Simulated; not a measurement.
# Charge state 0 of P_C in SiC (F-43m), part 2 of 2

Aim: the structure, spin and electronic states of P_C in SiC (F-43m) with charge 0. The model is a cell of 54 host atoms with 1 C taken out and 1 P put in.

Plane-wave PAW DFT, r2SCAN; relaxation and single points of a defect supercell.

So far: The starting structure; Relaxation, r2SCAN.

## 3. Single point on the relaxed structure

Level of this step: plane-wave PAW DFT, r2SCAN; single point of a neutral defect supercell on the structure relaxed with r2SCAN; PAW set soft_1.

This run also reports how far each state near the gap is spread, and the spin density at the nuclei.

q0_M1.point/input.yaml reads:

```yaml
crystal:
  checkpoint: "../q0_M1.relax.run"
  host: checkpoint
basis:
  ecutwfc: 500
  xc_grid: 2
hamiltonian:
  xc: r2scan
  pseudopotentials: { kind: paw, paw: { folder: soft_1 } }
kpoints:
  mp_grid: { grid: [2, 2, 2], shift: [0.5, 0.5, 0.5] }
magnetization:
  spin_polarized: true
  initial_magnetization: 1
  spin_locking: { lock_magnetization: hard }
scf:
  occupations: { method: fixed }
  max_iter: 60
output:
  forces: true
  eigenvalues: true
  charged_corrections:
    epsilon: 7.06
    static_epsilon: 10.43
    defect_position: [0.416667, 0.416667, 0.416667]
  eigenstates: { localisation: true }
  populations: true
  efg: {}
checkpoint:
  read: "../q0_M1.relax.run"
  write: "../q0_M1.point.run"
  compress: false
  write_wavefunctions: false
  write_every: 100000
```

Command:

```bash
dft run input.yaml --threads 4 --pin off --max-ram 7536MiB --backend cpu --events-out ev --progress --plain --runs-dir out
```

Numbers of over 12 decimals in the logs are rounded to 6 here.

The log of the run:

```text
[...]
crystal.checkpoint: the structure is that of <dir>, a `relax` run, at its step 5: its result, under r2scan at a charge of 0 e; 54 atoms read, 0 with a starting moment; crystal.structure_sha256 for this input is
[...]
Crystal: 54 atoms, lattice volume = 558.142 Å³
Basis set: ecut = 500 eV, 14163 PW (Γ), exchange–correlation on 144×144×144 points (8 copies of the dense FFT grid, shifted against one another)
Bands: 163, of which v1, the nominal top of the filled ones, is band 109 counted from 1 (108 counted from 0)
Symmetry: 1 space group operations
[...]
k-points: 4 of 8 (time reversal used)
[...]
Stability of the state it starts from, as read at its close in the collinear treatment: not read, because the mixer in use, unlike msr1, does not test its closes by its own steps (another_mixer); its run was given moments
Starting moments: Σ|m| = 1 μB on 54 of 54 sites; this step starts from the density that it was given
[...]
SCF iter   1: F=—  HF=-24570.574236 eV  |F-HF|=—  |Δ(HF+E_count)|=         —  Δρ=2.48e-7 (↑2.46e-7 ↓2.48e-7)  dr2=1.06e-9  dr2_τ=5.29e-12  dr2_m=8.85e-13  M=1.000 μB ∫|m|=1.039 μB  β_m=1.20  ethr=1.68e-12  ⟨swp⟩=3.0  Hψ=3054  notcnv=0
[...]
SCF iter   2: F=-24570.574236 eV  HF=-24570.574236 eV  |F-HF|=2.40e-10  |Δ(HF+E_count)|=  2.33e-10  Δρ=1.88e-7 (↑1.88e-7 ↓1.88e-7)  dr2=6.27e-10  dr2_τ=2.93e-12  dr2_m=2.08e-14  M=1.000 μB ∫|m|=1.039 μB  ethr=1.00e-12  ⟨swp⟩=1.0  Hψ=1336  notcnv=0
SCF 1 converged in 2 iterations: F = -24570.574236 eV  dr2 = 6.27e-10
[...]
this state was not tested for a lower state beside it, because the mixer in use, unlike msr1, does not test its closes by its own steps (another_mixer; see scf.mixing.algorithm and scf.lower_state_search)
SCF converged after 2 iterations
Magnetization: 1.0000 μB (109.0000 up, 108.0000 down)
Absolute magnetization: 1.0431 μB (∫|ρ↑−ρ↓|, with the PAW one-centre terms)
[...]
Per-site moments (μB) at R_I (Å): [(0.00380282, 0.777676), (0.00459781, 0.778243), (0.00452273, 0.768340), [... 51 left out ...]
Free energy (F): -24570.574236 eV
[...]
Internal energy: -24570.574236 eV  (E = F + TS)
E sigma→0 (E₀):  -24570.574236 eV
Fermi energy:    11.861008 (↑ 12.041991, ↓ 9.474742) eV
[...]
--- Forces (eV/Å), atoms counted from 1 ---
  atom   1  Si     0.00112626    -0.00203042    -0.00177674
  atom   2  C     -0.00154213    -0.00085383     0.00677228
  [... 7 atoms left out ...]
  atom  10  C     -0.00287119     0.00639926     0.00037285
  [... 1 atom left out ...]
  atom  12  C     -0.00365915    -0.00090482     0.00483667
  [... 9 atoms left out ...]
  atom  22  C     -0.00002803     0.00181097     0.00169080
  [... 1 atom left out ...]
  atom  24  C      0.00058194    -0.00299001     0.00508812
  [... 1 atom left out ...]
  atom  26  C     -0.00037920     0.00044622    -0.00376710
  atom  27  Si     0.00232479    -0.00244279    -0.00135804
  atom  28  P      0.00096146    -0.00303039    -0.00324047
  atom  29  Si     0.00027895     0.00180407    -0.00192872
  [... 3 atoms left out ...]
  atom  33  Si     0.00324653     0.00239095    -0.00329741
  [... 11 atoms left out ...]
  atom  45  Si     0.00053310     0.00471513     0.00559038
  [... 9 atoms left out ...]
  max |Σ_I F_I| component: 5.63e-3 eV/Å
--- PAW observables at the nuclei: V_zz in 10²¹ V/m², potentials from the cell's mean, atoms counted from 1 ---
  [... 18 lines on atoms farther from the defect left out ...]
  atom  10  C  V_zz =    +0.500957   η = 0.8045   by run symmetry: allowed
            electrostatic potential = -418.782273 V   contact ρ = 865.597906 e/Å³   contact ρ_s (e/Å³): all electrons +0.136884, valence +0.127136
  [... 2 lines on atoms farther from the defect left out ...]
  atom  12  C  V_zz =    -0.515040   η = 0.9530   by run symmetry: allowed
[...]
atom  22  C  V_zz =    +0.500792   η = 0.8069   by run symmetry: allowed
[...]
atom  24  C  V_zz =    -0.515206   η = 0.9532   by run symmetry: allowed
[...]
atom  26  C  V_zz =    +0.501305   η = 0.8047   by run symmetry: allowed
[...]
atom  27  Si V_zz =    +2.647924   η = 0.0035   by run symmetry: allowed
[...]
atom  28  P  V_zz =    +0.097994   η = 0.0250   by run symmetry: allowed
[...]
atom  29  Si V_zz =    +2.529048   η = 0.0320   by run symmetry: allowed
[...]
atom  33  Si V_zz =    +2.533002   η = 0.0343   by run symmetry: allowed
[...]
atom  45  Si V_zz =    +2.525666   η = 0.0367   by run symmetry: allowed
[...]
--- Band table (eV; the first three rows and the last of 8) ---
[...]
[... further k-points left out ...]
--- Löwdin populations: 54 sites ---
  site symbol       q [e]    m [muB]
     0     Si      2.9544     0.0204
     1      C      4.9810     0.0122
  [... 7 atoms left out ...]
     9      C      4.9772     0.0072
  [... 1 atom left out ...]
    11      C      4.9761     0.0032
  [... 9 atoms left out ...]
    21      C      4.9772     0.0072
  [... 1 atom left out ...]
    23      C      4.9761     0.0032
  [... 1 atom left out ...]
    25      C      4.9772     0.0072
    26     Si      3.0889     0.0385
    27      P      5.0632     0.0207
    28     Si      3.0863     0.0327
  [... 3 atoms left out ...]
    32     Si      3.0862     0.0328
  [... 11 atoms left out ...]
    44     Si      3.0862     0.0327
  [... 9 atoms left out ...]
  spilling = 0.010913 (of n_electrons = 217.000000)
```

It took 22 s on 4 threads of Intel Xeon 6975P-C (Granite Rapids), shared host; peak memory 2.8 GiB; 84 s of CPU time.

From eigenstates.tsv, first k-point; energies on the run's zero. The participation number counts the atoms that a state is spread over, of 54; bands count from 0.

| spin | band | energy (eV) | occupation | participation | largest share on | share |
| --- | --- | --- | --- | --- | --- | --- |
| down | 102 | 8.707 | 1.00 | 33.0 | C18 | 0.08 |
| down | 103 | 8.838 | 1.00 | 31.1 | P28 | 0.08 |
| down | 104 | 8.973 | 1.00 | 33.7 | P28 | 0.07 |
| down | 105 | 8.973 | 1.00 | 33.7 | P28 | 0.07 |
| down | 106 | 9.474 | 1.00 | 36.4 | P28 | 0.06 |
| down | 107 | 9.475 | 1.00 | 36.4 | P28 | 0.06 |
| down | 108 | 12.213 | 0.00 | 46.3 | Si27 | 0.05 |
| down | 109 | 12.335 | 0.00 | 48.5 | Si33 | 0.04 |
| down | 110 | 12.335 | 0.00 | 48.6 | Si7 | 0.03 |
| down | 111 | 13.047 | 0.00 | 44.2 | P28 | 0.05 |
| down | 112 | 13.047 | 0.00 | 44.2 | P28 | 0.05 |
| up | 103 | 8.818 | 1.00 | 31.2 | P28 | 0.08 |
| up | 104 | 8.964 | 1.00 | 33.8 | P28 | 0.07 |
| up | 105 | 8.964 | 1.00 | 33.8 | P28 | 0.07 |
| up | 106 | 9.465 | 1.00 | 36.4 | P28 | 0.06 |
| up | 107 | 9.465 | 1.00 | 36.4 | P28 | 0.06 |
| up | 108 | 12.042 | 1.00 | 45.0 | Si27 | 0.05 |
| up | 109 | 12.236 | 0.00 | 48.2 | Si33 | 0.04 |
| up | 110 | 12.236 | 0.00 | 48.2 | Si7 | 0.04 |
| up | 111 | 12.946 | 0.00 | 48.8 | Si5 | 0.03 |
| up | 112 | 12.963 | 0.00 | 43.6 | P28 | 0.05 |
| up | 113 | 12.963 | 0.00 | 43.6 | P28 | 0.05 |

Löwdin populations of the atoms near the centre, and their excess over far atoms of the same element, which can also hold differences between inequivalent host sites (the log counts sites from 0):

| atom | distance from the centre (Å) | electrons | excess |
| --- | --- | --- | --- |
| P28 | 0.01 | 5.063 | - |
| Si29 | 2.13 | 3.086 | 0.134 |
| Si27 | 2.13 | 3.089 | 0.136 |
| Si45 | 2.13 | 3.086 | 0.134 |
| Si33 | 2.13 | 3.086 | 0.134 |
| C22 | 3.11 | 4.977 | 0.002 |
| C10 | 3.11 | 4.977 | 0.002 |
| C26 | 3.11 | 4.977 | 0.002 |

The atoms' spheres hold 0.17 of the 1 μB, none over 0.01 μB.

Contact couplings A = (2/3) μ0 ge μB gN μN ρs / (2S h), for each element's most abundant magnetic isotope:

```
atom  isotope  distance from the centre (Å)  contact spin density (e/Å³)  A (MHz)
 P28      31P                          0.01                        0.608    163.1
  C2      13C                          5.33                        0.181     30.2
 C30      13C                          3.12                        0.154     25.6
 C46      13C                          3.12                        0.154     25.6
 C34      13C                          3.12                        0.154     25.6
 C22      13C                          3.11                        0.137     22.9
 C26      13C                          3.11                        0.137     22.8
 C10      13C                          3.11                        0.137     22.8
 C14      13C                          4.35                        0.136     22.6
  C6      13C                          4.35                        0.135     22.6
```

From the caveats of place-levels on the r2SCAN run of this state at a 2×2×2 shifted mesh, each cut to its opening words:

- charge 0 (1 μB): a band-filling correction moves a carrier to the host's band edge, which changes its energy by -0.181 eV
- charge 0 (1 μB): flagged: stability check not made

## 4. Outcome

```json
{"charge": "0", "total moment": "1.00 μB, locked in the input", "energy gained in the first finished relaxation of this state as set up": "6.17 eV, from the randomly displaced start", "largest displacement from the ideal sites": "0.25 Å", "neighbours of P28": "Si 2.13, Si 2.13, Si 2.13, Si 2.13, C 3.11, C 3.11, C 3.11, C 3.11, C 3.11, C 3.11, C 3.11, C 3.11, C 3.11, C 3.12 Å", "move of P28 off its site": "0.01 Å", "states at the filling edge": "highest filled above lowest empty"}
```

**Reading.** At charge 0 the cell relaxes by 6.17 eV from its start (a figure that depends in part on that start) in its first finished relaxation; after the last one (r2SCAN) atoms stand up to 0.25 Å from the ideal sites. place-levels (r2SCAN) holds charge 0 at 1 μB, and puts (+1/0) at 1.77 eV (with band filling) (no change of the lowest state) and (0/−1) at 1.75 eV (with band filling) (no change of the lowest state) above the valence top, with a gap of 1.71 eV. The energy fell by 6.173 eV from the randomly displaced start; against the sites as typed, Si27 ends farthest off, by 0.25 Å, once the mean shift is taken out. Under r2SCAN at a 2×2×2 shifted mesh, the highest filled level lies above the lowest empty one, over k-points or spin channels, which fixed occupations don't describe. Under r2SCAN at a 2×2×2 shifted mesh, the place-levels run that reads this state adds a band-filling term of -0.18 eV, which it does where it finds carriers beyond a band edge of the host. Under r2SCAN the spin or a carrier reads as spread out; as far as it is, those hyperfine couplings shrink as the cell grows and aren't those of a centre alone. Keep in mind: r2SCAN makes the gap too small and tends to spread out bound carriers.

[Logs are printed without paths, hosts, clocks, repeated set-up lines and the standing remarks that a program may print on its own settings, such as how far it seeks lower states.]

[Hosts, paths, dates, database ids (printed as entryN), source tags and the programs' standing remarks are cut or masked in the printed files.]

[A defect's name tells the site on which it was built; relaxed atoms can leave that site.]

[For some hosts the program warned that the k-mesh of the response run may be too coarse for force constants and the static dielectric constant; such warnings are not shown here.]
